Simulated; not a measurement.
# LaInO3 (Pnma): the dielectric response by several routes

How strongly does LaInO3 (Pnma) screen? Routes: perturbation theory, a sum over states and the RPA step of G0W0.

Method: linear response on r2SCAN, plane waves, PAW.

Report form: the programs' logs are mostly left out.

### Step 1. Set-up

The structure is orthorhombic, space group Pnma (No. 62). Conventional cell: a = 5.940 Å, b = 8.216 Å, c = 5.723 Å, α = 90.00°, β = 90.00°, γ = 90.00°. La has 8 O at 2.38 to 2.94 Å nearest. Nearest to In lie 6 O at 2.16 to 2.17 Å. Nearest to O lie 2 In at 2.17 Å and 2 La at 2.38 to 2.50 Å. O has 2 In at 2.16 to 2.17 Å and 3 La at 2.40 to 2.94 Å nearest. Farther neighbours and most contacts between anions are not listed.

Geometry: measured cell, ions relaxed with r2SCAN. The runs that relaxed it are not among those shown. Spin-orbit coupling is left out unless a step names it. The default PAW set here is soft_2. Its files were made with PBE.

### Step 2. Response to a homogeneous field

ε∞ sets how strongly the crystal screens. Perturbation theory gives it with local fields and without a sum over empty bands.

This step: dielectric response by perturbation theory, r2SCAN, plane waves, PAW.

input.yaml reads:

```yaml
crystal:
  lattice:
    - [5.9404, 0.0, 0.0]
    - [0.0, 8.2158, 0.0]
    - [0.0, 0.0, 5.7229]
  atoms:
    - { symbol: La, position: [0.9463878551, 0.25, 0.0153056088] }
    - { symbol: La, position: [0.5536121449, 0.75, 0.5153056088] }
    - { symbol: La, position: [0.4463878551, 0.25, 0.4846943912] }
    - { symbol: La, position: [0.0536121449, 0.75, 0.9846943912] }
    - { symbol: In, position: [0.0, 0.0, 0.5] }
    - { symbol: In, position: [0.5, 0.0, 0.0] }
    - { symbol: In, position: [0.5, 0.5, 0.0] }
    - { symbol: In, position: [0.0, 0.5, 0.5] }
    - { symbol: O, position: [0.044381747, 0.25, 0.6126999622] }
    - { symbol: O, position: [0.455618253, 0.75, 0.1126999622] }
    - { symbol: O, position: [0.544381747, 0.25, 0.8873000378] }
    - { symbol: O, position: [0.955618253, 0.75, 0.3873000378] }
    - { symbol: O, position: [0.1980525852, 0.0593550044, 0.195575952] }
    - { symbol: O, position: [0.3019474148, 0.9406449956, 0.695575952] }
    - { symbol: O, position: [0.6980525852, 0.4406449956, 0.304424048] }
    - { symbol: O, position: [0.8019474148, 0.5593550044, 0.804424048] }
    - { symbol: O, position: [0.8019474148, 0.9406449956, 0.804424048] }
    - { symbol: O, position: [0.6980525852, 0.0593550044, 0.304424048] }
    - { symbol: O, position: [0.3019474148, 0.5593550044, 0.695575952] }
    - { symbol: O, position: [0.1980525852, 0.4406449956, 0.195575952] }
kpoints:
  mp_grid: { grid: [4, 4, 4] }
hamiltonian:
  xc: r2scan
scf:
  occupations: { method: fixed }
dielectric: {}
```

Launch:

```bash
dft run input.yaml --threads 8 --pin off --max-ram 55296MiB --backend cuda --events-out ev --progress --plain --runs-dir out --devices 1 --max-vram 24GiB
```

The job ended after 48 s (1 × NVIDIA H100 80GB HBM3 with 8 threads of AMD EPYC 7R13 (Zen 3), shared host; peak memory 7.5 GiB; 4 min of CPU time).

Numbers from this step:

```
stated error of ε∞ : 0.022
```

One over ε∞ averages 0.22, near the quarter of exact exchange in PBE0.

High-frequency dielectric tensor:

```
4.51 0.00 0.00
0.00 4.38 0.00
0.00 0.00 4.53
```

Born effective charge (e), principal values of the symmetric part by kind of site:

| atom | atoms with these values | low | middle | high | mean |
| --- | --- | --- | --- | --- | --- |
| La1 | 4 | 3.86 | 4.06 | 4.55 | 4.16 |
| In5 | 4 | 3.17 | 3.44 | 3.49 | 3.37 |
| O9 | 4 | -3.06 | -2.54 | -2.03 | -2.54 |
| O13 | 8 | -2.80 | -2.45 | -2.22 | -2.49 |

In full for O13:

```
-2.67  0.20  0.05
 0.27 -2.35  0.00
 0.02  0.00 -2.45
```

### Step 3. Independent-particle spectrum

The independent-particle spectrum shows where the oscillator strength lies, before excitons and local fields.

This step: independent-particle optics on r2SCAN, plane waves, PAW.

input.yaml: that of step 2 with these lines changed.

```diff
@@ -32,2 +32,4 @@
   occupations: { method: fixed }
-dielectric: {}
+  n_extra_bands: 191
+output:
+  optics: { e_range: [0, 25], de: 0.1, sigma: 0.2 }
```

Elapsed: 61 s, on 1 × NVIDIA H100 80GB HBM3 with 8 threads; peak memory 8.8 GiB; 2.7 min of CPU time.

This step gave:

```
ε∞ without local fields (xx, yy, zz)                                   : 4.490, 4.375, 4.514
electrons in the f-sum (xx, yy, zz)                                    : 126.7, 126.9, 127.0
bands in the explicit sum (the static value is completed to all bands) : 275
```

The sum gives ε∞ = 4.49, 4.38 and 4.51 without local fields.

The ε₂ has structure finer than the step of the table below, so its rows give means over 1 eV, whole bins alone (the curve runs from 0 to 25 eV). Peaks (eV: height): xx 7.3: 6.14, 21.2: 2.54; yy 7.6: 5.63, 9.3: 5.18, 21.1: 3.10; zz 7.5: 6.79, 19.7: 2.40, 22.8: 2.04.

Independent particles, no local fields, Gaussian width 0.2 eV. ε₂ against photon energy; means over each step:

| photon energy (eV) | xx | yy | zz |
| --- | --- | --- | --- |
| 3 | 4.5e-5 | 1.3e-5 | 0 |
| 4 | 0.323 | 0.388 | 0.264 |
| 5 | 1.31 | 1.47 | 1.51 |
| 6 | 4.51 | 4.28 | 4.25 |
| 7 | 5.81 | 4.91 | 6.10 |
| 8 | 5.40 | 4.68 | 5.76 |
| 9 | 4.76 | 4.54 | 4.23 |
| 10 | 3.77 | 4.25 | 4.20 |
| 11 | 2.92 | 2.80 | 2.94 |
| 12 | 1.96 | 1.87 | 1.88 |
| 13 | 1.61 | 1.51 | 1.43 |
| 14 | 1.66 | 1.72 | 1.58 |
| 15 | 1.57 | 1.50 | 1.52 |
| 16 | 1.45 | 1.27 | 1.49 |
| 17 | 1.44 | 1.26 | 1.44 |
| 18 | 1.47 | 1.52 | 1.67 |
| 19 | 1.70 | 1.94 | 1.93 |
| 20 | 2.29 | 2.32 | 2.23 |
| 21 | 2.28 | 2.95 | 2.12 |
| 22 | 1.89 | 2.46 | 1.68 |
| 23 | 1.74 | 1.46 | 1.73 |
| 24 | 1.01 | 0.833 | 1.15 |

The loss function has structure finer than the step of the table below, so its rows give means over 1 eV, whole bins alone (the curve runs from 0 to 25 eV). Peaks (eV: height): xx 12.2: 0.592; yy 12.3: 0.621, 24.2: 1.29; zz 12.6: 0.682, 22.3: 0.831.

Independent particles, no local fields, Gaussian width 0.2 eV. The loss function by photon energy; means over each step:

| photon energy (eV) | xx | yy | zz |
| --- | --- | --- | --- |
| 3 | 1.6e-6 | 0 | 0 |
| 4 | 0.00817 | 0.0103 | 0.00620 |
| 5 | 0.0260 | 0.0316 | 0.0302 |
| 6 | 0.0657 | 0.0756 | 0.0619 |
| 7 | 0.107 | 0.115 | 0.0989 |
| 8 | 0.159 | 0.177 | 0.164 |
| 9 | 0.195 | 0.169 | 0.212 |
| 10 | 0.267 | 0.235 | 0.236 |
| 11 | 0.343 | 0.363 | 0.344 |
| 12 | 0.515 | 0.532 | 0.541 |
| 13 | 0.513 | 0.506 | 0.553 |
| 14 | 0.474 | 0.434 | 0.482 |
| 15 | 0.498 | 0.521 | 0.466 |
| 16 | 0.465 | 0.457 | 0.443 |
| 17 | 0.443 | 0.376 | 0.423 |
| 18 | 0.417 | 0.324 | 0.374 |
| 19 | 0.342 | 0.304 | 0.355 |
| 20 | 0.364 | 0.302 | 0.399 |
| 21 | 0.406 | 0.320 | 0.451 |
| 22 | 0.530 | 0.395 | 0.606 |
| 23 | 0.545 | 0.560 | 0.565 |
| 24 | 0.964 | 1.09 | 0.861 |

Independent particles, no local fields, Gaussian width 0.2 eV. Table of ε₁ by photon energy:

| photon energy (eV) | xx | yy | zz |
| --- | --- | --- | --- |
| 0 | 4.41 | 4.30 | 4.44 |
| 1 | 4.46 | 4.35 | 4.49 |
| 2 | 4.64 | 4.52 | 4.67 |
| 3 | 5.01 | 4.89 | 5.04 |
| 4 | 6.08 | 5.99 | 6.07 |
| 5 | 6.75 | 6.45 | 6.71 |
| 6 | 6.98 | 6.02 | 7.05 |
| 7 | 4.55 | 4.36 | 4.90 |
| 8 | 2.23 | 1.85 | 1.22 |
| 9 | 1.41 | 2.77 | 1.41 |
| 10 | 0.223 | 0.498 | 0.299 |
| 11 | 0.0879 | -0.0771 | -0.193 |
| 12 | -0.00199 | 0.107 | -0.128 |
| 13 | 0.804 | 0.842 | 0.819 |
| 14 | 0.845 | 1.06 | 0.862 |
| 15 | 0.829 | 0.823 | 0.979 |
| 16 | 1.13 | 1.11 | 1.05 |
| 17 | 1.08 | 1.35 | 1.12 |
| 18 | 1.13 | 1.52 | 1.26 |
| 19 | 1.37 | 1.65 | 1.26 |
| 20 | 0.816 | 1.73 | 0.681 |
| 21 | 0.790 | 0.685 | 0.442 |
| 22 | -0.0989 | -0.445 | -0.273 |
| 23 | -0.554 | -0.794 | -0.187 |
| 24 | -0.0421 | -0.223 | -0.214 |
| 25 | -0.00833 | 0.0711 | -0.00818 |

### Step 4. RPA screening from the G0W0 run

G0W0 replaces the xc potential by the self-energy, built once from these orbitals. Only a window of levels is corrected, while the sums run over the empty bands that the input names.

This step: G0W0 on r2SCAN, plane waves, PAW.

input.yaml: that of step 3 with these lines changed.

```diff
@@ -27,3 +27,3 @@
 kpoints:
-  mp_grid: { grid: [4, 4, 4] }
+  mp_grid: { grid: [2, 2, 2] }
 hamiltonian:
@@ -32,4 +32,7 @@
   occupations: { method: fixed }
-  n_extra_bands: 191
-output:
-  optics: { e_range: [0, 25], de: 0.1, sigma: 0.2 }
+gw:
+  n_empty_bands: 940
+  ecut_chi: 130.0
+  qp_bands: [v4, c4]
+  qp_kpoints: band_edges
+  screening: { model: contour_deformation }
```

Elapsed: 17 s, on 1 × NVIDIA H100 80GB HBM3 with 8 threads; peak memory 4.5 GiB; 56 s of CPU time.

This step gave:

| Quantity | Value |
| --- | --- |
| bands summed | 1024 |
| RPA ε∞ on this mesh (eigenvalues) | 4.120, 4.235, 4.342 |
| plane waves in the screening matrix | 951 |
| G0W0 gap on the mesh | 4.528 eV |
| k of the valence top | 0, 0, 0 |
| k of the conduction bottom | 0, 0, 0 |
| starting gap on the mesh | 3.554 eV |
| least direct G0W0 gap on the computed points | 4.528 eV |

The gap on the mesh goes from 3.55 eV to 4.53 eV, a correction of +0.97 eV. Between the two edge states, bare exchange in place of the xc potential would open the gap by 8.58 eV, and correlation takes back 7.60 eV.

Mean over the mesh in bins of 0.25 1/Å. The static inverse dielectric function, diagonal by length of q+G:

| length of q+G (Å⁻¹) | static inverse dielectric function, diagonal |
| --- | --- |
| 0.49 | 0.280 |
| 0.76 | 0.331 |
| 1.04 | 0.393 |
| 1.25 | 0.444 |
| 1.50 | 0.502 |
| 1.72 | 0.553 |
| 1.99 | 0.612 |
| 2.26 | 0.664 |
| 2.49 | 0.706 |
| 2.76 | 0.748 |
| 3.00 | 0.781 |
| 3.25 | 0.810 |
| 3.51 | 0.835 |
| 3.76 | 0.857 |
| 3.99 | 0.875 |
| 4.25 | 0.893 |
| 4.50 | 0.908 |
| 4.74 | 0.921 |
| 5.00 | 0.934 |
| 5.25 | 0.945 |
| 5.49 | 0.955 |
| 5.74 | 0.963 |

### Step 5. The values together

Times are wall times on 1 × NVIDIA H100 80GB HBM3 with 8 threads of AMD EPYC 7R13 (Zen 3), shared host, good to a factor of about two.

| method | mesh | ε∞, low | middle | high | mean | time |
| --- | --- | --- | --- | --- | --- | --- |
| perturbation theory (local fields and xc kernel) | 4×4×4 (response on 144 points) | 4.38 | 4.51 | 4.53 | 4.47 | 48 s |
| sum over states (no local fields) | 4×4×4 | 4.38 | 4.49 | 4.51 | 4.46 | 61 s |
| RPA with local fields, on the GW mesh | 2×2×2 | 4.12 | 4.23 | 4.34 | 4.23 | 17 s |

### Step 6. Results

```json
{
  "perturbation theory (local fields and xc kernel)": "4.38, 4.51, 4.53",
  "sum over states (no local fields)": "4.38, 4.49, 4.51",
  "RPA with local fields, on the GW mesh": "4.12, 4.23, 4.34"
}
```

In words: Mean Born effective charge: La1 4.16, In5 3.37, O9 -2.54, O13 -2.49 e. Distinct peaks of the ε₂ (xx) stand at 7.3 and 21.2 eV; the one at 7.3 eV is strongest. The loss function (xx) has a distinct peak at 12.2 eV. The sum without local fields gives 4.46 in the mean against 4.47 by perturbation theory. The RPA values on the 2×2×2 mesh average 0.95 times those of perturbation theory (means 4.23 and 4.47). Without the xc kernel RPA should lie a little lower, as the mean does. r2SCAN usually puts the gap too low, which tends to raise ε∞. Ions are clamped, so the lattice part of the static constant is not in these numbers.

[Paths, hosts, dates, memory and timing lines, banners, echoed tables and standing remarks are left out of the program output.]

[Logs are printed without paths, hosts, clocks, repeated set-up lines and the standing remarks that a program may print on its own settings, such as how far it seeks lower states.]

[Runs of the session that timed out or met a known fault of the program may be left out.]

[Cells called generated may have been cut or substituted from an entry of the Crystallography Open Database or the Materials Project.]

[Hosts, paths, dates, database ids (printed as entryN), source tags and the programs' standing remarks are cut or masked in the printed files.]
